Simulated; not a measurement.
# H_i (bond centre, by S) (+1) in a 56-atom cell of SrAl2S4 (Cccm)

Wanted: the geometry of H_i (bond centre, by S) at charge +1 in SrAl2S4 (Cccm), and the states that it brings. We take a cell of 56 host atoms with 1 H put in.

Calculated with an electronic-structure code; plane-wave PAW DFT, PBEsol; relaxation and single points of a defect supercell at fixed charge in a uniform background.

## 1. The starting structure

The cell holds 57 atoms: 8 Sr, 16 Al, 32 S and 1 H. Its edges and angles: a = 14.695 Å, b = 11.978 Å, c = 11.937 Å, α = 75.8°, β = 52.2°, γ = 52.0°. It derives from SrAl2S4 (space group Cccm). Nearest the centre at fractional (0.352, 0.648, 0.484): H57 at 0.00 Å, Al13 at 1.10 Å, S26 at 1.14 Å, Al10 at 2.40 Å, S29 at 2.66 Å, S47 at 2.98 Å, S53 at 2.98 Å, S31 at 3.51 Å. The cell carries charge +1.

Known beforehand: the electronic dielectric constant, (5.15, 4.65, 4.64), and the static one, (9.32, 8.46, 7.92), from a response run on this crystal (DFPT, PBEsol) at that run's own cell.

The cell's shortest repeat is 11.8 Å.

## 2. Geometry, PBEsol

Random displacements of about 0.05 Å break the site symmetry at the start, so that the relaxation can reach a distorted minimum if there is one. Forces are taken at the zone centre alone. The cell holds 1 electron fewer than the neutral one, with a uniform background that keeps it neutral on the whole.

qp1.relax_smeared/input.yaml reads:

```yaml
crystal:
  lattice:
    - [0.0, 10.36681709, 10.41477452]
    - [5.91708563, 0.0, 10.41477452]
    - [5.91708563, 10.36681709, 0.0]
  atoms:
    - { symbol: Sr, position: [0.375, 0.875, 0.125] }
    - { symbol: Sr, position: [0.375, 0.875, 0.625] }
    - { symbol: Sr, position: [0.875, 0.375, 0.125] }
    - { symbol: Sr, position: [0.875, 0.375, 0.625] }
    - { symbol: Sr, position: [0.125, 0.625, 0.375] }
    - { symbol: Sr, position: [0.125, 0.625, 0.875] }
    - { symbol: Sr, position: [0.625, 0.125, 0.375] }
    - { symbol: Sr, position: [0.625, 0.125, 0.875] }
    - { symbol: Al, position: [0.11860939, 0.88139061, 0.11981368] }
    - { symbol: Al, position: [0.11860939, 0.88139061, 0.61981368] }
    - { symbol: Al, position: [0.61860939, 0.38139061, 0.11981368] }
    - { symbol: Al, position: [0.61860939, 0.38139061, 0.61981368] }
    - { symbol: Al, position: [0.38139061, 0.61860939, 0.38018632] }
    - { symbol: Al, position: [0.38139061, 0.61860939, 0.88018632] }
    - { symbol: Al, position: [0.88139061, 0.11860939, 0.38018632] }
    - { symbol: Al, position: [0.88139061, 0.11860939, 0.88018632] }
    - { symbol: Al, position: [0.36981368, 0.13018632, 0.36860939] }
    - { symbol: Al, position: [0.36981368, 0.13018632, 0.86860939] }
    - { symbol: Al, position: [0.86981368, 0.63018632, 0.36860939] }
    - { symbol: Al, position: [0.86981368, 0.63018632, 0.86860939] }
    - { symbol: Al, position: [0.13018632, 0.36981368, 0.13139061] }
    - { symbol: Al, position: [0.13018632, 0.36981368, 0.63139061] }
    - { symbol: Al, position: [0.63018632, 0.86981368, 0.13139061] }
    - { symbol: Al, position: [0.63018632, 0.86981368, 0.63139061] }
    - { symbol: S, position: [0.32363615, 0.67636385, 0.09106717] }
    - { symbol: S, position: [0.32363615, 0.67636385, 0.59106717] }
    - { symbol: S, position: [0.82363615, 0.17636385, 0.09106717] }
    - { symbol: S, position: [0.82363615, 0.17636385, 0.59106717] }
    - { symbol: S, position: [0.17636385, 0.82363615, 0.40893283] }
    - { symbol: S, position: [0.17636385, 0.82363615, 0.90893283] }
    - { symbol: S, position: [0.67636385, 0.32363615, 0.40893283] }
    - { symbol: S, position: [0.67636385, 0.32363615, 0.90893283] }
    - { symbol: S, position: [0.34106717, 0.15893283, 0.07363615] }
    - { symbol: S, position: [0.34106717, 0.15893283, 0.57363615] }
    - { symbol: S, position: [0.84106717, 0.65893283, 0.07363615] }
    - { symbol: S, position: [0.84106717, 0.65893283, 0.57363615] }
    - { symbol: S, position: [0.15893283, 0.34106717, 0.42636385] }
    - { symbol: S, position: [0.15893283, 0.34106717, 0.92636385] }
    - { symbol: S, position: [0.65893283, 0.84106717, 0.42636385] }
    - { symbol: S, position: [0.65893283, 0.84106717, 0.92636385] }
    - { symbol: S, position: [0.41743096, 0.91743096, 0.33256904] }
    - { symbol: S, position: [0.41743096, 0.91743096, 0.83256904] }
    - { symbol: S, position: [0.91743096, 0.41743096, 0.33256904] }
    - { symbol: S, position: [0.91743096, 0.41743096, 0.83256904] }
    - { symbol: S, position: [0.08256904, 0.08256904, 0.16743096] }
    - { symbol: S, position: [0.08256904, 0.08256904, 0.66743096] }
    - { symbol: S, position: [0.58256904, 0.58256904, 0.16743096] }
    - { symbol: S, position: [0.58256904, 0.58256904, 0.66743096] }
    - { symbol: S, position: [0.08256904, 0.58256904, 0.16743096] }
    - { symbol: S, position: [0.08256904, 0.58256904, 0.66743096] }
    - { symbol: S, position: [0.58256904, 0.08256904, 0.16743096] }
    - { symbol: S, position: [0.58256904, 0.08256904, 0.66743096] }
    - { symbol: S, position: [0.41743096, 0.41743096, 0.33256904] }
    - { symbol: S, position: [0.41743096, 0.41743096, 0.83256904] }
    - { symbol: S, position: [0.91743096, 0.91743096, 0.33256904] }
    - { symbol: S, position: [0.91743096, 0.91743096, 0.83256904] }
  supercell: [1, 1, 1]
  defects:
    - { interstitial: { symbol: H, position: [0.351651, 0.648349, 0.484073] } }
total_charge: 1
basis:
  ecutwfc: 420
  xc_grid: 2
hamiltonian:
  xc: pbesol
kpoints:
  mp_grid: { grid: [1, 1, 1] }
scf:
  occupations: { method: fermi_dirac, width: 0.01 }
  max_iter: 60
output:
  forces: true
  charged_corrections: { epsilon: [5.15, 4.65, 4.64], static_epsilon: [9.32, 8.46, 7.92] }
relax:
  f_tol: 0.01
  max_steps: 80
  random_displacement: { amplitude: 0.05, seed: 6712 }
checkpoint:
  write: "../qp1.relax_smeared.run"
  compress: false
  write_wavefunctions: true
  write_every: 100000
```

Command:

```sh
> dft run input.yaml --threads 4 --pin off --max-ram 7536MiB --backend cpu --events-out ev --progress --plain --runs-dir out
```

Numbers of over 12 decimals in the logs are rounded to 6 here.

Output:

```text
[... repeated set-up lines and file paths are left out, and long positions are rounded to six places ...]
Engine: dft, aarch64-unknown-linux-gnu
Pseudopotentials: kind: paw
Pseudopotential: Sr, paw, valence charge 10, recommended cutoff 420 eV (normal), Sr.paw
Pseudopotential: Al, paw, valence charge 3, recommended cutoff 420 eV (normal), Al.paw
Pseudopotential: S, paw, valence charge 6, recommended cutoff 420 eV (normal), S.paw
Pseudopotential: H, paw, valence charge 1, recommended cutoff 420 eV (normal), H.paw
Functional definition: PBEsol
  exchange = pbesol_x
  correlation = pbesol_c
Crystal: 57 atoms, lattice volume = 1277.713 Å³
Basis set: ecut = 420 eV, 24919 PW (Γ), exchange–correlation on 200×162×160 points (8 copies of the dense FFT grid, shifted against one another)
Bands: 217, of which v1, the nominal top of the filled ones, is band 160 counted from 1 (159 counted from 0)
Symmetry: 1 space group operations
k-points: 1
Non-local potential: Sr, projectors of the file, l = 0: 3, l = 1: 2, l = 2: 2
Non-local potential: Al, projectors of the file, l = 0: 2, l = 1: 2, l = 2: 1
Non-local potential: S, projectors of the file, l = 0: 2, l = 1: 2, l = 2: 2
Non-local potential: H, projectors of the file, l = 0: 2, l = 1: 1
PAW form: soft (Blöchl's): semilocal exchange-correlation on the pseudo side does not see the compensation charge
PAW frozen core: Sr, regenerated for the run's functional, and the local potential with it (the file was generated under x = pbe(κ = 0.804, μ = 0.219515), c = pbe(β = 0.066725))
PAW frozen core: Al, regenerated for the run's functional, and the local potential with it (the file was generated under x = pbe(κ = 0.804, μ = 0.219515), c = pbe(β = 0.066725))
PAW frozen core: S, regenerated for the run's functional, and the local potential with it (the file was generated under x = pbe(κ = 0.804, μ = 0.219515), c = pbe(β = 0.066725))
PAW one-centre angular grid: Sr, 110 points (default); XC on 64 Gauss nodes
PAW one-centre angular grid: Al, 110 points (default); XC on 64 Gauss nodes
PAW one-centre angular grid: S, 110 points (default); XC on 64 Gauss nodes
PAW one-centre angular grid: H, 110 points (default); XC on 64 Gauss nodes
Initial density: superposition of atomic densities (neutral atoms scaled as one to the charged cell's electrons: chi_scale 0, normalization atom), corrected by the library's trained network
Initial wavefunctions: pseudopotential atomic-orbital guess
Functional: x = pbesol(κ = 0.804, μ = 0.123457), c = pbesol(β = 0.046)
SCF iter   1: F=—  HF=-64742.158224 eV  |F-HF|=—  |Δ(HF+E_count)|=         —  Δρ=5.46e-3  dr2=1.06e0  ethr=1.77e-3  ⟨swp⟩=8.0  Hψ=1193  notcnv=0  defer=39
preconditioner: auto → Resta (q_TF=auto, 2.166 Å⁻¹)  ε∞=3.5  [insulator: Δε(μ)=3.402 eV  Ē_g=11.408 eV  σ=0.010 eV  W_gap=1.00  n_scr=192 (ndim 8)  ℏωp=18.1 eV  f_vac=0.035  D(μ)=0.00/eV (n_scr^D=0)  ε∞_Penn≈3.5]
SCF iter   2: F=—  HF=-64741.862151 eV  |F-HF|=—  |Δ(HF+E_count)|=   2.96e-1  Δρ=2.44e-3  dr2=1.65e-1  ethr=3.30e-4  ⟨swp⟩=3.0  Hψ=414  notcnv=0  defer=51
SCF iter   3: F=—  HF=-64741.809162 eV  |F-HF|=—  |Δ(HF+E_count)|=   5.30e-2  Δρ=7.76e-4  dr2=1.09e-2  ethr=5.17e-5  ⟨swp⟩=4.0  Hψ=419  notcnv=0  defer=51
SCF iter   4: F=—  HF=-64741.806965 eV  |F-HF|=—  |Δ(HF+E_count)|=   2.20e-3  Δρ=1.90e-4  dr2=9.10e-4  ethr=3.41e-6  ⟨swp⟩=4.0  Hψ=335  notcnv=0  defer=51
SCF iter   5: F=—  HF=-64741.808084 eV  |F-HF|=—  |Δ(HF+E_count)|=   1.12e-3  Δρ=5.75e-5  dr2=7.56e-5  ethr=2.84e-7  ⟨swp⟩=2.0  Hψ=313  notcnv=0  defer=51
SCF iter   6: F=—  HF=-64741.808111 eV  |F-HF|=—  |Δ(HF+E_count)|=   2.75e-5  Δρ=1.78e-5  dr2=7.88e-6  ethr=2.36e-8  ⟨swp⟩=2.0  Hψ=318  notcnv=0  defer=51
SCF iter   7: F=-64741.808120 eV  HF=-64741.808119 eV  |F-HF|=7.68e-7  |Δ(HF+E_count)|=   8.00e-6  Δρ=6.38e-6  dr2=1.41e-6  ethr=7.81e-10  ⟨swp⟩=4.0  Hψ=701  notcnv=0
SCF 1 converged in 7 iterations: F = -64741.808120 eV  dr2 = 1.41e-6
  greatest PAW one-centre occupation: 0.986 electrons in one spin orbital (limit 2), on the Sr atom at site 4 (counted from 0), in its partial waves of l = 0
relax step   1: F+E_penalty+E_count = -64741.80812002 eV  Δ(F+E_penalty+E_count) = +0.000e0 eV  max|allowed force component| = 1.716e1 eV/Å  Δτ_max = 0.0000 Å  (7 SCF iters, dr2 threshold 2.50e-6 eV, accepted)
[... the SCF cycles and remarks between the steps are left out from here to the last step ...]
relax step   2: F+E_penalty+E_count = -64745.93512233 eV  Δ(F+E_penalty+E_count) = -4.127e0 eV  max|allowed force component| = 8.359e0 eV/Å  Δτ_max = 0.1949 Å  (6 SCF iters, dr2 threshold 1.00e-4 eV, accepted)
relax step   3: F+E_penalty+E_count = -64748.22684556 eV  Δ(F+E_penalty+E_count) = -2.292e0 eV  max|allowed force component| = 3.250e0 eV/Å  Δτ_max = 0.1910 Å  (5 SCF iters, dr2 threshold 1.00e-4 eV, accepted)
relax step   4: F+E_penalty+E_count = -64749.03301189 eV  Δ(F+E_penalty+E_count) = -8.062e-1 eV  max|allowed force component| = 1.254e0 eV/Å  Δτ_max = 0.1992 Å  (5 SCF iters, dr2 threshold 1.00e-4 eV, accepted)
relax step   5: F+E_penalty+E_count = -64749.24795611 eV  Δ(F+E_penalty+E_count) = -2.149e-1 eV  max|allowed force component| = 8.480e-1 eV/Å  Δτ_max = 0.1949 Å  (4 SCF iters, dr2 threshold 1.00e-4 eV, accepted)
relax step   6: F+E_penalty+E_count = -64749.40467359 eV  Δ(F+E_penalty+E_count) = -1.567e-1 eV  max|allowed force component| = 9.065e-1 eV/Å  Δτ_max = 0.1962 Å  (4 SCF iters, dr2 threshold 1.00e-4 eV, accepted)
relax step   7: F+E_penalty+E_count = -64749.53354238 eV  Δ(F+E_penalty+E_count) = -1.289e-1 eV  max|allowed force component| = 5.298e-1 eV/Å  Δτ_max = 0.1926 Å  (4 SCF iters, dr2 threshold 1.00e-4 eV, accepted)
relax step   8: F+E_penalty+E_count = -64749.60000318 eV  Δ(F+E_penalty+E_count) = -6.646e-2 eV  max|allowed force component| = 5.413e-1 eV/Å  Δτ_max = 0.2000 Å  (4 SCF iters, dr2 threshold 9.58e-5 eV, accepted)
relax step   9: F+E_penalty+E_count = -64749.67871830 eV  Δ(F+E_penalty+E_count) = -7.872e-2 eV  max|allowed force component| = 8.425e-1 eV/Å  Δτ_max = 0.1975 Å  (4 SCF iters, dr2 threshold 1.00e-4 eV, accepted)
relax step  10: F+E_penalty+E_count = -64749.78975168 eV  Δ(F+E_penalty+E_count) = -1.110e-1 eV  max|allowed force component| = 1.023e0 eV/Å  Δτ_max = 0.1970 Å  (5 SCF iters, dr2 threshold 1.00e-4 eV, accepted)
relax step  11: F+E_penalty+E_count = -64749.87994541 eV  Δ(F+E_penalty+E_count) = -9.019e-2 eV  max|allowed force component| = 9.757e-1 eV/Å  Δτ_max = 0.1956 Å  (4 SCF iters, dr2 threshold 1.00e-4 eV, accepted)
relax step  12: F+E_penalty+E_count = -64749.98218810 eV  Δ(F+E_penalty+E_count) = -1.022e-1 eV  max|allowed force component| = 6.839e-1 eV/Å  Δτ_max = 0.1994 Å  (4 SCF iters, dr2 threshold 1.00e-4 eV, accepted)
relax step  13: F+E_penalty+E_count = -64750.06320532 eV  Δ(F+E_penalty+E_count) = -8.102e-2 eV  max|allowed force component| = 4.005e-1 eV/Å  Δτ_max = 0.1935 Å  (4 SCF iters, dr2 threshold 1.00e-4 eV, accepted)
relax step  14: F+E_penalty+E_count = -64750.10756606 eV  Δ(F+E_penalty+E_count) = -4.436e-2 eV  max|allowed force component| = 3.621e-1 eV/Å  Δτ_max = 0.2000 Å  (5 SCF iters, dr2 threshold 5.50e-5 eV, accepted)
relax step  15: F+E_penalty+E_count = -64750.15361071 eV  Δ(F+E_penalty+E_count) = -4.604e-2 eV  max|allowed force component| = 3.831e-1 eV/Å  Δτ_max = 0.1950 Å  (4 SCF iters, dr2 threshold 4.50e-5 eV, accepted)
relax step  16: F+E_penalty+E_count = -64750.18586300 eV  Δ(F+E_penalty+E_count) = -3.225e-2 eV  max|allowed force component| = 1.596e-1 eV/Å  Δτ_max = 0.1947 Å  (4 SCF iters, dr2 threshold 1.00e-4 eV, accepted)
relax step  17: F+E_penalty+E_count = -64750.19494897 eV  Δ(F+E_penalty+E_count) = -9.086e-3 eV  max|allowed force component| = 1.420e-1 eV/Å  Δτ_max = 0.1505 Å  (6 SCF iters, dr2 threshold 4.42e-6 eV, accepted)
relax step  18: F+E_penalty+E_count = -64750.19702250 eV  Δ(F+E_penalty+E_count) = -2.074e-3 eV  max|allowed force component| = 2.685e-2 eV/Å  Δτ_max = 0.0480 Å  (4 SCF iters, dr2 threshold 3.50e-6 eV, accepted)
relax step  19: F+E_penalty+E_count = -64750.19658844 eV  Δ(F+E_penalty+E_count) = +4.341e-4 eV  max|allowed force component| = 8.360e-2 eV/Å  Δτ_max = 0.0188 Å  (6 SCF iters, rejected (line search))
relax step  20: F+E_penalty+E_count = -64750.19751908 eV  Δ(F+E_penalty+E_count) = -4.966e-4 eV  max|allowed force component| = 1.661e-2 eV/Å  Δτ_max = 0.0094 Å  (6 SCF iters, accepted)
SCF iter   1: F=—  HF=-64750.196626 eV  |F-HF|=—  |Δ(HF+E_count)|=         —  Δρ=1.87e-4  dr2=3.44e-4  ethr=1.49e-6  ⟨swp⟩=6.0  Hψ=578  notcnv=0  defer=52
SCF iter   2: F=—  HF=-64750.196633 eV  |F-HF|=—  |Δ(HF+E_count)|=   6.65e-6  Δρ=9.75e-5  dr2=8.50e-5  ethr=1.08e-7  ⟨swp⟩=2.0  Hψ=283  notcnv=0  defer=52
SCF iter   3: F=—  HF=-64750.197698 eV  |F-HF|=—  |Δ(HF+E_count)|=   1.06e-3  Δρ=1.42e-5  dr2=3.00e-6  ethr=2.66e-8  ⟨swp⟩=2.0  Hψ=300  notcnv=0  defer=52
SCF iter   4: F=—  HF=-64750.197697 eV  |F-HF|=—  |Δ(HF+E_count)|=   8.98e-8  Δρ=3.77e-6  dr2=2.79e-7  ethr=9.37e-10  ⟨swp⟩=2.0  Hψ=293  notcnv=0  defer=52
SCF iter   5: F=-64750.197698 eV  HF=-64750.197698 eV  |F-HF|=7.28e-11  |Δ(HF+E_count)|=   5.06e-8  Δρ=1.10e-6  dr2=3.18e-8  ethr=3.13e-11  ⟨swp⟩=5.0  Hψ=715  notcnv=0
SCF 21 converged in 5 iterations: F = -64750.197698 eV  dr2 = 3.18e-8
relax step  21: F+E_penalty+E_count = -64750.19769751 eV  Δ(F+E_penalty+E_count) = -1.784e-4 eV  max|allowed force component| = 5.151e-3 eV/Å  Δτ_max = 0.0063 Å  (5 SCF iters, accepted)
NSCF: frozen V_eff on 1 k-points
the band table was solved once a step of the walk had ended and its energy, with any forces and stress, was formed, with the checks that follow a solve (1054 applications of the Hamiltonian). They found nothing against the state; [...]
SCF converged after 5 iterations
Free energy (F): -64750.197698 eV
Harris-Foulkes:  -64750.197698 eV  (|F-HF|=7.28e-11)
Internal energy: -64750.197698 eV  (E = F + TS)
E sigma→0 (E₀):  -64750.197698 eV
Fermi energy:    6.200625 eV
--- Per-component energies (eV) ---
  E_band       = -985.208824
  E_kinetic    = 5787.378879
  E_local      = -10274.722858  (includes V_loc(G=0)·N_el)
  E_nonlocal   = 2702.037924
  E_hartree    = 2968.157521
  E_xc         = -5101.981989
  E_vxc        = -4583.734711  (∫ρ·V_xc dr)
  E_paw        = -47127.543332  (= ΣΔE_a)
  E_vpaw       = -552.481397  (= ΣTr[D̂ρ^β])
  E_aug_tail   = -0.001101  (compensation charges beyond the density's cutoff)
  E_ewald      = -13706.886123
  E_core_change = 3.363381  (= ΣΔE_core)
  E_smearing   = -0.000000  (= −TS)
  E_closure    = 0.000000  (closes the sum)
  E_deformation_potential = 12.312432  (in the stress; not in F)
  Σ components = -64750.197698   (vs F -64750.197698, Δ=0.00e0)
--- Forces (eV/Å), atoms counted from 1 ---
  atom   1  Sr     0.00017583     0.00021759    -0.00096725
  atom   2  Sr     0.00154663    -0.00161517     0.00170753
  [... 7 atoms left out ...]
  atom  10  Al     0.00307632    -0.00329552     0.00269883
  [... 2 atoms left out ...]
  atom  13  Al     0.00153386     0.00334559    -0.00040016
  [... 12 atoms left out ...]
  atom  26  S     -0.00484645     0.00055592     0.00456106
  [... 2 atoms left out ...]
  atom  29  S      0.00004970     0.00052658     0.00037899
  [... 1 atom left out ...]
  atom  31  S     -0.00135904    -0.00110726    -0.00014491
  [... 9 atoms left out ...]
  atom  41  S      0.00015350     0.00088937    -0.00128375
  [... 5 atoms left out ...]
  atom  47  S      0.00027116    -0.00120486     0.00119026
  [... 2 atoms left out ...]
  atom  50  S     -0.00043108     0.00139676    -0.00080749
  [... 2 atoms left out ...]
  atom  53  S     -0.00101939    -0.00098808    -0.00054462
  [... 3 atoms left out ...]
  atom  57  H      0.00192547    -0.00408878    -0.00515092
  max |Σ_I F_I| component: 1.69e-5 eV/Å
--- Charged-cell corrections in eV (Makov–Payne, q = +1.000 e, ε = [9.320, 8.460, 7.920]) ---
  F (periodic)     = -64750.197698  (uncorrected; the corrections below are reported, never added to it)
  E_corr1          = +0.223219  (monopole, q²α_M/2ε̄L, of the cell on which ε is isotropic)
  F Makov-Payne    = -64749.974479  (F + E_corr1; no measured alignment; for a localised charge, not one spread in a band: unchecked)
  no potential alignment in this run, which stands beside a crystal: run the host's input off dft write-host-input, and read the two finished runs by dft place-levels (neither reads a slab, a wire or a sheet, whose cell leaves a vacuum)
--- Band table (eV) ---
  k-point 0: bands = ["-29.1498", "-29.0147", "-29.0074", "-28.9799", [... 209 left out ...] "10.6908", "10.7177", "10.7526", "10.7659"]
--- Relaxed structure (21 steps of the walk, 20 accepted, 0 SCFs on fresh bases) ---
  F+E_penalty+E_count = -64750.19769751 eV   max|allowed force component| = 5.151e-3 eV/Å
  atoms:
    - { symbol: Sr, position: [0.372345, 0.878866, 0.124342] }
    - { symbol: Sr, position: [0.362997, 0.900683, 0.639194] }
    [... 7 atoms left out ...]
    - { symbol: Al, position: [0.108573, 0.892918, 0.618023] }
    [... 2 atoms left out ...]
    - { symbol: Al, position: [0.381168, 0.614243, 0.363900] }
    [... 12 atoms left out ...]
    - { symbol: S, position: [0.313820, 0.655964, 0.591817] }
    [... 2 atoms left out ...]
    - { symbol: S, position: [0.173521, 0.824380, 0.408322] }
    [... 1 atom left out ...]
    - { symbol: S, position: [0.673665, 0.323088, 0.408931] }
    [... 9 atoms left out ...]
    - { symbol: S, position: [0.414263, 0.917127, 0.338986] }
    [... 5 atoms left out ...]
    - { symbol: S, position: [0.581614, 0.582740, 0.164761] }
    [... 2 atoms left out ...]
    - { symbol: S, position: [0.079194, 0.586865, 0.668824] }
    [... 2 atoms left out ...]
    - { symbol: S, position: [0.417162, 0.414249, 0.321915] }
    [... 3 atoms left out ...]
    - { symbol: H, position: [0.423167, 0.644374, 0.569874] }
```

It took 83 s on 4 threads of Arm Neoverse V2, shared host; peak memory 1.4 GiB; 5.2 min of CPU time.

Relaxation path:

| step | energy less that of the first step (eV) | largest force component (eV/Å) |
| --- | --- | --- |
| 1 | 0.0000 | 17.1617 |
| 2 | -4.1270 | 8.3587 |
| 3 | -6.4187 | 3.2501 |
| 4 | -7.2249 | 1.2542 |
| 5 | -7.4398 | 0.8480 |
| 6 | -7.5966 | 0.9065 |
| 7 | -7.7254 | 0.5298 |
| 8 | -7.7919 | 0.5413 |
| 9 | -7.8706 | 0.8425 |
| 10 | -7.9816 | 1.0226 |
| 11 | -8.0718 | 0.9757 |
| 12 | -8.1741 | 0.6839 |
| 13 | -8.2551 | 0.4005 |
| 14 | -8.2994 | 0.3621 |
| 15 | -8.3455 | 0.3831 |
| 16 | -8.3777 | 0.1596 |
| 17 | -8.3868 | 0.1420 |
| 18 | -8.3889 | 0.0269 |
| 19 | -8.3885 | 0.0836 |
| 20 | -8.3894 | 0.0166 |
| 21 | -8.3896 | 0.0052 |

Relaxation step 19 was tried and not accepted.

The atoms that moved most (Å, from the sites as typed, ahead of the random displacement, the mean shift of all atoms taken out):

| atom | dx | dy | dz | length |
| --- | --- | --- | --- | --- |
| H57 | 0.474 | 1.630 | 0.709 | 1.839 |
| S26 | -0.127 | -0.095 | -0.310 | 0.348 |
| Sr2 | 0.225 | 0.022 | 0.148 | 0.270 |
| Al13 | -0.133 | -0.172 | -0.043 | 0.221 |
| S48 | -0.042 | -0.193 | -0.041 | 0.201 |
| Sr6 | 0.103 | 0.038 | -0.124 | 0.166 |
| S53 | -0.092 | -0.114 | -0.031 | 0.150 |
| Al10 | 0.047 | -0.124 | 0.021 | 0.134 |

The largest force component ends at 0.0052 eV/Å, within the tolerance of 0.01 eV/Å. The energy fell by 8.39 eV, counted from the randomly displaced start.

Neighbours of H57 at the end:

| atom | distance (Å) |
| --- | --- |
| S26 | 1.377 |
| S48 | 2.662 |
| Sr2 | 2.810 |
| Al12 | 2.952 |
| Al13 | 3.021 |
| S31 | 3.090 |
| S30 | 3.247 |
| Al14 | 3.286 |
| Al10 | 3.344 |

[end of part 1 of 2]

[Logs are printed without paths, hosts, clocks, repeated set-up lines and the standing remarks that a program may print on its own settings, such as how far it seeks lower states.]

[Hosts, paths, dates, database ids (printed as entryN), source tags and the programs' standing remarks are cut or masked in the printed files.]

[A defect's name tells the site on which it was built; relaxed atoms can leave that site.]

[For some hosts the program warned that the k-mesh of the response run may be too coarse for force constants and the static dielectric constant; such warnings are not shown here.]
